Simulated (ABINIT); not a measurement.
Two runs on LiHF2 (R-3m).

```
Li H F
1.0
     1.46698    0.84696    4.36669
    -1.46698    0.84696    4.36669
     0.00000   -1.69393    4.36669
Li H F
1 1 2
Direct
  0.00000 0.00000 0.00000
  0.50000 0.50000 0.50000
  0.41330 0.41330 0.41330
  0.58670 0.58670 0.58670
```

The cell and positions are those that the Materials Project relaxed with its own functionals (PBE, PBE+U or r2SCAN), kept fixed.

The first (ABINIT, G0W0 on LDA, norm-conserving files, 4×4×4 mesh, 22 bands, screening to 87.1 eV, Godby-Needs plasmon pole) moved the gap on the mesh from 8.10 eV to 13.27 eV.

**Question.** What gap does the second give (ABINIT, QSGW on LDA, norm-conserving files, 4×4×4 mesh, 22 bands, screening to 87.1 eV, Godby-Needs plasmon pole, carried to self-consistency)?

15.09 eV, that is +1.83 eV from the first. Updating levels and orbitals weakens the screening, and without vertex terms the gap overshoots.

In the updated screening the q = 0 part is built from Kohn-Sham bands under a rigid shift, the other q from the quasiparticle levels.

Measured cost of this study's runs, whether or not they are used above (ABINIT, LDA, LiHF2, 4 atoms, cutoff 36 Ha), all on 4 MPI ranks of Arm Neoverse V1, shared host:

| run | k-mesh | bands | screening cutoff | frequencies | runs | wall time |
| --- | --- | --- | --- | --- | --- | --- |
| SCF | 8×8×8 | – | – | – | 1 | 30 s |
| states at fixed density | 4×4×4 | 26 | – | – | 1 | 6.1 s |
| screening | 4×4×4 | 22 | 3.2 Ha | plasmon pole | 1 | 8.6 s |
| G0W0 self-energy | 4×4×4 | 22 | 3.2 Ha | plasmon pole | 1 | 3.1 s |
| QSGW self-energy, one cycle | 4×4×4 | 22 | 3.2 Ha | plasmon pole | 9 | 80 to 82 s each |
| screening, one cycle | 4×4×4 | 22 | 3.2 Ha | plasmon pole | 15 | 2.7 to 8.4 s each |

Each time is that of one step. Some steps read the files of earlier runs, which need not all be listed here.

[Paths, hosts, dates, memory and timing lines, banners, echoed tables and standing remarks are left out of the program output.]

[Logs are printed without paths, hosts, clocks, repeated set-up lines and the standing remarks that a program may print on its own settings, such as how far it seeks lower states.]

[Runs of the session that timed out or met a known fault of the program may be left out.]

[Hosts, paths, dates, database ids (printed as entryN), source tags and the programs' standing remarks are cut or masked in the printed files.]

[G0W0 gaps are taken among the corrected bands and points alone; a level outside them can change the order at an edge.]

[Where the unnamed code stands beside ABINIT at settings called matched, ABINIT's density can come from a denser mesh and the files from another edition; pairs whose starting gaps differed by over 0.03 eV were left out, so agreement reads better than it is.]
